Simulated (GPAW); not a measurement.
Entries from a set of simulations; values are calculated unless marked as measured.

### A GW chain in GPAW: TlCl (Fm-3m)

The structure is cubic, space group Fm-3m (No. 225). The conventional cell has a = 6.439 Å, b = 6.439 Å, c = 6.439 Å, α = 90.00°, β = 90.00°, γ = 90.00°. Nearest to Tl lie 6 Cl at 3.22 Å. Nearest to Cl lie 6 Tl at 3.22 Å. Farther neighbours and most contacts between anions are not listed.

```
Tl Cl
1.0
     0.00000    3.21955    3.21955
     3.21955    0.00000    3.21955
     3.21955    3.21955    0.00000
Tl Cl
1 1
Direct
  0.00000 0.00000 0.00000
  0.50000 0.50000 0.50000
```

- method: DFT, LDA, plane waves, PAW (and 1 further level or step)
- program: GPAW 26.7.0
- settings of one run: cutoff 450 eV, GPAW PAW setups 1.2.1 data release, 4×4×4 k-mesh, nbands 161
- cost: 3 runs, 50 s in all on 4 MPI ranks of Arm Neoverse V2, shared host (the runs of this entry)
- notes: The cell and positions are those that the Materials Project relaxed with its own functionals (PBE, PBE+U or r2SCAN), kept fixed. This is not the form that TlCl usually takes at ambient conditions. Limits: no spin-orbit coupling. Bands and cutoff are finite, so the gap is not at the basis limit. The miss can reach some tenths of an eV and take either sign; the mesh is an error of its own.
- LDA gap: 2.13 eV, direct
- G0W0 gap on the mesh: 3.46 eV
- GW settings: 4×4×4 mesh, 151 bands, screening to 100 eV, Godby-Needs plasmon pole
- known limits: not at the basis limit; no spin-orbit coupling

G0W0 moves the gap on the mesh from 2.13 eV to 3.46 eV (+1.33 eV), with Z of 0.80 and 0.84 at the edges. Only 2 of the mesh's irreducible points were corrected, so a valley elsewhere could overtake.

[Paths, hosts, dates, memory and timing lines, banners, echoed tables and standing remarks are left out of the program output.]

[Logs are printed without paths, hosts, clocks, repeated set-up lines and the standing remarks that a program may print on its own settings, such as how far it seeks lower states.]

[Runs of the session that timed out or met a known fault of the program may be left out.]

[Hosts, paths, dates, database ids (printed as entryN), source tags and the programs' standing remarks are cut or masked in the printed files.]
